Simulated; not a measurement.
# Optical spectrum of Te2W (model structure), level by level, part 2 of 2

Aim: to see which settings the spectrum of Te2W (model structure) depends on, and what each costs. The cell was made here by substitution or stacking, whether or not such a phase is known.

unnamed code; DFT, PBE, plane-wave PAW, default files, scalar-relativistic, independent-particle optical response without local fields.

So far. Step 4 (Line width, 0.2 eV): The static polarisability goes from 10.2 to 10.3 Å, the least direct gap stays at 1.06 eV, the onset stays at 1.06 eV and the strongest peak goes from 3.70 to 3.68 eV, at about the same cost. Step 5 (Functional PBEsol): The static polarisability goes from 10.2 to 10.3 Å, the least direct gap stays at 1.06 eV, the onset stays at 1.06 eV and the strongest peak goes from 3.70 to 3.69 eV, at about the same cost.

### Step 7. Hybrid HSE06

With a share of exact exchange the empty bands move up; the electron-hole attraction is still left out at this level.

This step: DFT, HSE06, plane-wave PAW, default files, scalar-relativistic, independent-particle optical response without local fields (unnamed code).

The input, input.yaml:

```yaml
crystal:
  lattice:
    - [3.5584109922, 0.0, 0.0]
    - [5.3376164883, 3.0816743163, 0.0]
    - [0.0, 0.0, 18.63]
  atoms:
    - { symbol: W, position: [0.0, 0.3333333333, 0.4999999981] }
    - { symbol: Te, position: [0.0, 0.0, 0.5973360743] }
    - { symbol: Te, position: [0.0, 0.0, 0.4026639257] }
kpoints:
  mp_grid: { grid: [8, 8, 1] }
scf:
  occupations: { method: fixed }
  n_extra_bands: 16
hamiltonian:
  xc: hse06
  pseudopotentials: { kind: paw }
output:
  optics:
    e_range: [0, 10]
    de: 0.05
    sigma: 0.15
    nscf_kmesh: { grid: [12, 12, 1] }
    bands: scf
```

The run is started by

```console
> dft run input.yaml --threads 4 --pin off --max-ram 8192MiB --backend cpu --events-out ev --progress --plain --runs-dir out
```

Numbers of over 12 decimals in the logs are rounded to 6 here.

The log of the run:

```text
scf.n_extra_bands = 16 over 23 filled bands (N_el = 46.0): the run solves 39 bands
Engine: dft, x86_64-unknown-linux-gnu
Pseudopotentials: kind: paw
Pseudopotential: W, paw, valence charge 14, recommended cutoff 420 eV (normal), W.paw
Pseudopotential: Te, paw, valence charge 16, recommended cutoff 420 eV (normal), Te.paw
Functional definition: HSE06
  parameter a = 0.25
  parameter omega = 0.11/bohr
  exchange = pbe_x - a*pbe_x_sr(omega) + a*exact_x_sr(omega)
  correlation = pbe_c
davidson cushion auto → on  (no smearing: the cushion is to keep the highest requested band from converging to the state above it; pin scf.eigensolver.cushion to override)
Crystal: 3 atoms, lattice volume = 204.294 Å³
Basis set: ecut = 420 eV, 3957 PW (Γ)
Bands: 39, of which v1, the nominal top of the filled ones, is band 23 counted from 1 (22 counted from 0)
Symmetry: 12 space group operations
Space group: P-6m2 (ITA 187), of the structure as read, at distance tolerance 5.9e-5 Å
k-points: 10 of 64 (time reversal used)
Non-local potential: W, projectors of the file, l = 0: 3, l = 1: 2, l = 2: 2, l = 3: 1
Non-local potential: Te, projectors of the file, l = 0: 2, l = 1: 2, l = 2: 2, l = 3: 2
PAW form: soft (Blöchl's): semilocal exchange-correlation on the pseudo side does not see the compensation charge
PAW frozen core: W, regenerated for the run's functional, and the local potential with it (the file was generated under x = pbe(κ = 0.804, μ = 0.219515), c = pbe(β = 0.066725))
PAW frozen core: Te, regenerated for the run's functional, and the local potential with it (the file was generated under x = pbe(κ = 0.804, μ = 0.219515), c = pbe(β = 0.066725))
PAW one-centre angular grid: W, 590 points (default); XC on 64 Gauss nodes
PAW one-centre angular grid: Te, 590 points (default); XC on 64 Gauss nodes
Initial density: superposition of atomic densities (neutral atoms: chi_scale 0, normalization atom), corrected by the library's trained network
Initial wavefunctions: pseudopotential atomic-orbital guess
Functional: x = pbe(κ = 0.804, μ = 0.219515), c = pbe(β = 0.066725), warm-up for x = pbe(κ = 0.804, μ = 0.219515) + 0.25 (exact − pbe) at short range (hse, ω = 0.207870 Å⁻¹), c = pbe(β = 0.066725); HSE06 as pw.x's `hse` composes it (authors' and Libxc's form: `xc: wpbeh`)
SCF iter   1: F=—  HF=-24344.933884 eV  |F-HF|=—  |Δ(HF+E_count)|=         —  Δρ=3.71e-3  dr2=3.85e-2  ethr=1.77e-3  ⟨swp⟩=10.6  Hψ=2160  notcnv=0
preconditioner: auto → none  [insulator: Δε(μ)=1.439 eV  Ē_g=11.175 eV  n_scr=30 (ndim 8)  ℏωp=11.0 eV  f_vac=0.604]
SCF iter   2: F=—  HF=-24344.960586 eV  |F-HF|=—  |Δ(HF+E_count)|=   2.67e-2  Δρ=4.86e-3  dr2=2.06e-1  ethr=8.37e-5  ⟨swp⟩=4.0  Hψ=1176  notcnv=0
SCF iter   3: F=—  HF=-24344.937112 eV  |F-HF|=—  |Δ(HF+E_count)|=   2.35e-2  Δρ=1.43e-3  dr2=1.05e-2  ethr=8.37e-5  ⟨swp⟩=4.0  Hψ=1072  notcnv=0
[...]
SCF iter   4: F=—  HF=-24354.750665 eV  |F-HF|=—  |Δ(HF+E_count)|=   1.55e-4  Δρ=2.05e-4  dr2=1.05e-4  ethr=2.05e-7  ⟨swp⟩=4.9  Hψ=1287  notcnv=0
[...]
SCF 2 stopped early in 6 iterations: F = -24354.750746 eV  dr2 = 7.58e-7
  greatest PAW one-centre occupation: 0.998 electrons in one spin orbital (limit 2), on the W atom at site 0 (counted from 0), in its partial waves of l = 0
hybrid outer 1: dexx = +6.353e-3 eV, tail = 9.69e-5 eV
Exchange kernel: α = 0.2500, screened, ω = 0.2079 Å⁻¹, Wigner–Seitz truncation, v(0) = 1045.8180 eV·Å³, q-mesh 8×8×1, nearest image of the exchange supercell L = 18.63 Å, pair-density grid 24×24×125, without the augmentation charges, whose exchange is taken in its separable form by FFT convolution over the k-point mesh (the finest that the files' search goes to), smooth part of the exact exchange by density-matrix convolution
Frozen-core exchange: fock
[...]
preconditioner: auto → none  [insulator: Δε(μ)=1.835 eV  Ē_g=12.340 eV  n_scr=30 (ndim 8)  ℏωp=11.0 eV  f_vac=0.604]
iter 2 solved again at ethr=6.52e-10 eV; its pass at ethr=2.20e-8 eV (dr2=3.00e-7 eV) is discarded
SCF iter   2: F=—  HF=-24354.751024 eV  |F-HF|=—  |Δ(HF+E_count)|=   1.45e-6  Δρ=1.25e-5  dr2=5.23e-7  ethr=6.52e-10  ⟨swp⟩=3.4  Hψ=2072  notcnv=0
SCF iter   3: F=—  HF=-24354.751025 eV  |F-HF|=—  |Δ(HF+E_count)|=   8.77e-7  Δρ=4.15e-6  dr2=5.18e-8  ethr=6.52e-10  ⟨swp⟩=5.1  Hψ=1180  notcnv=0  defer=3
SCF iter   4: F=-24354.751025 eV  HF=-24354.751025 eV  |F-HF|=7.57e-10  |Δ(HF+E_count)|=   2.21e-8  Δρ=1.07e-6  dr2=1.58e-9  ethr=1.05e-10  ⟨swp⟩=4.7  Hψ=1051  notcnv=0  defer=2
SCF 3 stopped early in 4 iterations: F = -24354.751025 eV  dr2 = 1.58e-9
hybrid outer 2: dexx = +4.659e-7 eV, tail = 1.59e-8 eV, Δε = 3.31e-3 eV (about 9.01e-5 eV left of the loop's levels)
Exchange kernel: α = 0.2500, screened, ω = 0.2079 Å⁻¹, Wigner–Seitz truncation, v(0) = 1045.8180 eV·Å³, q-mesh 8×8×1, nearest image of the exchange supercell L = 18.63 Å, pair-density grid 24×24×125, without the augmentation charges, whose exchange is taken in its separable form by FFT convolution over the k-point mesh (the finest that the files' search goes to), smooth part of the exact exchange by density-matrix convolution
Frozen-core exchange: fock
SCF iter   1: F=—  HF=-24354.751025 eV  |F-HF|=—  |Δ(HF+E_count)|=         —  Δρ=1.08e-6  dr2=5.42e-9  ethr=1.73e-10  ⟨swp⟩=4.7  Hψ=1043  notcnv=0
preconditioner: auto → none  [insulator: Δε(μ)=1.834 eV  Ē_g=12.340 eV  n_scr=30 (ndim 8)  ℏωp=11.0 eV  f_vac=0.604]
SCF iter   2: F=—  HF=-24354.751025 eV  |F-HF|=—  |Δ(HF+E_count)|=  6.18e-10  Δρ=3.23e-7  dr2=6.20e-10  ethr=1.16e-11  ⟨swp⟩=5.1  Hψ=1079  notcnv=0
iter 3 solved again at ethr=1.00e-12 eV; its pass at ethr=1.19e-12 eV (dr2=4.82e-11 eV) is discarded
SCF iter   3: F=—  HF=-24354.751025 eV  |F-HF|=—  |Δ(HF+E_count)|=  6.55e-11  Δρ=8.88e-8  dr2=7.09e-11  ethr=1.46e-12 (applied; sched 1.00e-12)  ⟨swp⟩=2.0  Hψ=1872  notcnv=0
SCF iter   4: F=—  HF=-24354.751025 eV  |F-HF|=—  |Δ(HF+E_count)|=   2.39e-8  Δρ=8.01e-8  dr2=2.07e-11  ethr=1.83e-12 (applied; sched 1.00e-12)  ⟨swp⟩=5.1  Hψ=1012  notcnv=0
SCF iter   5: F=-24354.751025 eV  HF=-24354.751025 eV  |F-HF|=1.46e-11  |Δ(HF+E_count)|=  3.64e-12  Δρ=1.38e-8  dr2=2.38e-12  ethr=1.46e-12 (applied; sched 1.00e-12)  ⟨swp⟩=2.0  Hψ=860  notcnv=0
SCF 4 converged in 5 iterations: F = -24354.751025 eV  dr2 = 2.38e-12
hybrid outer 3: dexx = +2.277e-10 eV, tail = 3.54e-11 eV, Δε = 1.15e-4 eV (about 2.44e-5 eV left of the loop's levels)
NSCF: frozen V_eff on 19 k-points
```

Run time: 18 min. Hardware: 4 threads of Intel Xeon Platinum 8488C (Sapphire Rapids), shared host; peak memory 3.8 GiB.

The column dr2 measures how far the density is from self-consistency, as an energy; F and HF (Harris–Foulkes) agree once it is small.

The run was cut off at the time limit after its SCF cycle had converged; no result of it is taken.

### Step 8. Open boundary along the normal

Images of the sheet along the normal can still act on each other, so their distance or their coupling is changed.

This step: DFT, PBE, plane-wave PAW, default files, scalar-relativistic, independent-particle optical response without local fields (unnamed code).

The input, input.yaml:

```yaml
crystal:
  lattice:
    - [3.5584109922, 0.0, 0.0]
    - [5.3376164883, 3.0816743163, 0.0]
    - [0.0, 0.0, 18.63]
  atoms:
    - { symbol: W, position: [0.0, 0.3333333333, 0.4999999981] }
    - { symbol: Te, position: [0.0, 0.0, 0.5973360743] }
    - { symbol: Te, position: [0.0, 0.0, 0.4026639257] }
  periodic: [true, true, false]
kpoints:
  mp_grid: { grid: [15, 15, 1] }
scf:
  occupations: { method: fixed }
hamiltonian:
  xc: pbe
  pseudopotentials: { kind: paw }
output:
  optics:
    e_range: [0, 10]
    de: 0.05
    sigma: 0.1
    nscf_kmesh: { grid: [27, 27, 1] }
    bands: { spectra_wanted_up_to: 10 }
```

The log of the run:

```text
[...]
Crystal: 3 atoms, lattice volume = 340.528 Å³
Basis set: ecut = 420 eV, 6565 PW (Γ)
Bands: 28, of which v1, the nominal top of the filled ones, is band 23 counted from 1 (22 counted from 0)
[...]
k-points: 27 of 225 (time reversal used)
[...]
SCF 1 converged in 11 iterations: F = -24344.933745 eV  dr2 = 1.25e-12
[...]
SCF converged after 11 iterations
Free energy (F): -24344.933745 eV
[...]
Fermi energy:    -4.680727 eV
[...]
(head of the table of spectra)
# eps_inf(xx yy zz) = 5.143863 5.143863 3.000992
# eps_inf_bands = all
# eps_inf_summed_bands(xx yy zz) = 5.105454 5.105454 2.965048
# eps_inf_completed(xx yy zz) = 5.143863 5.143863 3.000992
# k_sum = mesh_cells
# eps2_relative_error = 0.0074
# eps_inf_relative_error = 0.0038
# f_sum_n_eff(xx yy zz) = 24.167365 24.167365 24.564790 of n_electrons = 46.000000
# f_sum_n_eff_momentum_only(xx yy zz) = 18.096394 18.096394 18.385063
# n_bands = 57
# n_bands_set_by = photon_energy
# valid_up_to_ev = 13.691813
# evaluated_top_ev = 92.500000
# all_electron_strengths = true
# band_completion = completed
# lanczos_steps = 9
# wanted_up_to_ev = 10.000000
# change_inside_cells = 0.0002 (estimated)
```

The job ended after 71 s (4 threads; peak memory 2.4 GiB; 4.6 min of CPU time).

This step gave:

| Property | Result |
| --- | --- |
| static polarisability along x | 10.24 Å |
| onset (0.5 % absorbance, or the direct gap if higher) | 1.061 eV |
| strongest absorbance peak | 3.698 eV |
| peak absorbance | 24.04 % |
| least direct gap on the mesh | 1.061 eV |
| bands summed | 57 |
| spectra valid up to | 13.69 eV |
| program's estimate of the k-sum error in Im epsilon | 0.74 % |
| electrons in the f-sum | 24.17 |

The absorbance of the free sheet has structure finer than the step of the table below, so its rows give means over 0.5 eV, whole bins alone (the curve runs from 0 to 10 eV). Peaks (eV: height): base run 2.00: 16.6, 3.70: 24.0, 5.35: 23.6, 8.55: 17.9; open boundary along the normal 2.00: 16.6, 3.70: 24.0, 5.35: 23.6, 8.95: 16.4.

The runs together. Table of absorbance of the free sheet by photon energy; means over each step:

```tsv
photon energy (eV)	base run (%)	open boundary along the normal (%)
0.5	0	0
1.0	1.49	1.49
1.5	3.87	3.87
2.0	13.6	13.6
2.5	11.0	11.0
3.0	16.1	16.1
3.5	22.5	22.5
4.0	20.7	20.7
4.5	15.5	15.5
5.0	16.1	16.1
5.5	18.8	18.7
6.0	8.21	8.29
6.5	8.90	8.92
7.0	9.72	9.43
7.5	8.80	9.10
8.0	13.3	13.7
8.5	16.3	15.1
9.0	15.6	16.0
9.5	12.8	13.6
```

The static polarisability stays at 10.2 Å, the least direct gap stays at 1.06 eV, the onset stays at 1.06 eV and the strongest peak stays at 3.70 eV, at 2.1 times the base run's time.

### Step 9. Cost and result

Missteps, static runs and runs along another axis are left out of this table.

Times are for 4 threads of Intel Xeon Platinum 8488C (Sapphire Rapids), shared host. The series side by side:

```tsv
no.	run	static polarisability along x (Å)	onset (0.5 % absorbance, or the direct gap if higher) (eV)	strongest absorbance peak (eV)	time	memory (GiB)
1	spectrum	10.24	1.061	3.698	34 s	1.7
2	line width, 0.2 eV	10.27	1.061	3.681	34 s	1.7
3	functional PBEsol	10.34	1.055	3.689	35 s	1.7
4	open boundary along the normal	10.24	1.061	3.698	71 s	2.4
```

### Step 10. Summary of results

```json
{
  "static polarisability along x": "10.2 Å",
  "onset (0.5 % absorbance, or the direct gap if higher)": "1.06 eV",
  "strongest absorbance peak": "3.70 eV",
  "peak absorbance": "24.0 %"
}
```

**Reading.** The static polarisability, missteps apart, moves most in “functional PBEsol” (+1 %). It changes by under 1 % in “line width, 0.2 eV” and “open boundary along the normal”. Lines 0.1 eV wide carry a tail of absorption under the direct gap, past the threshold already at 0.98 eV. Excitons and phonon-assisted transitions are missing, and so are local fields; PBE gaps are as a rule too small, which pulls the onset down and the polarisability up. In the base run ε includes the program's bounded estimate of what the bands above those summed add. Spin-orbit coupling is left out although heavy atoms are present. In the base run the cell is 18.6 Å high, and the in-plane polarisability is (ε − 1) times that height over 4π; a run in another cell uses its own height. Besides steps told in other documents, this task had 1 step that the program refused or didn't finish and 1 step that ran out of time; those not told in a step above aren't shown.

[Logs are printed without paths, hosts, clocks, repeated set-up lines and the standing remarks that a program may print on its own settings, such as how far it seeks lower states.]

[Hosts, paths, dates, database ids (printed as entryN), source tags and the programs' standing remarks are cut or masked in the printed files.]
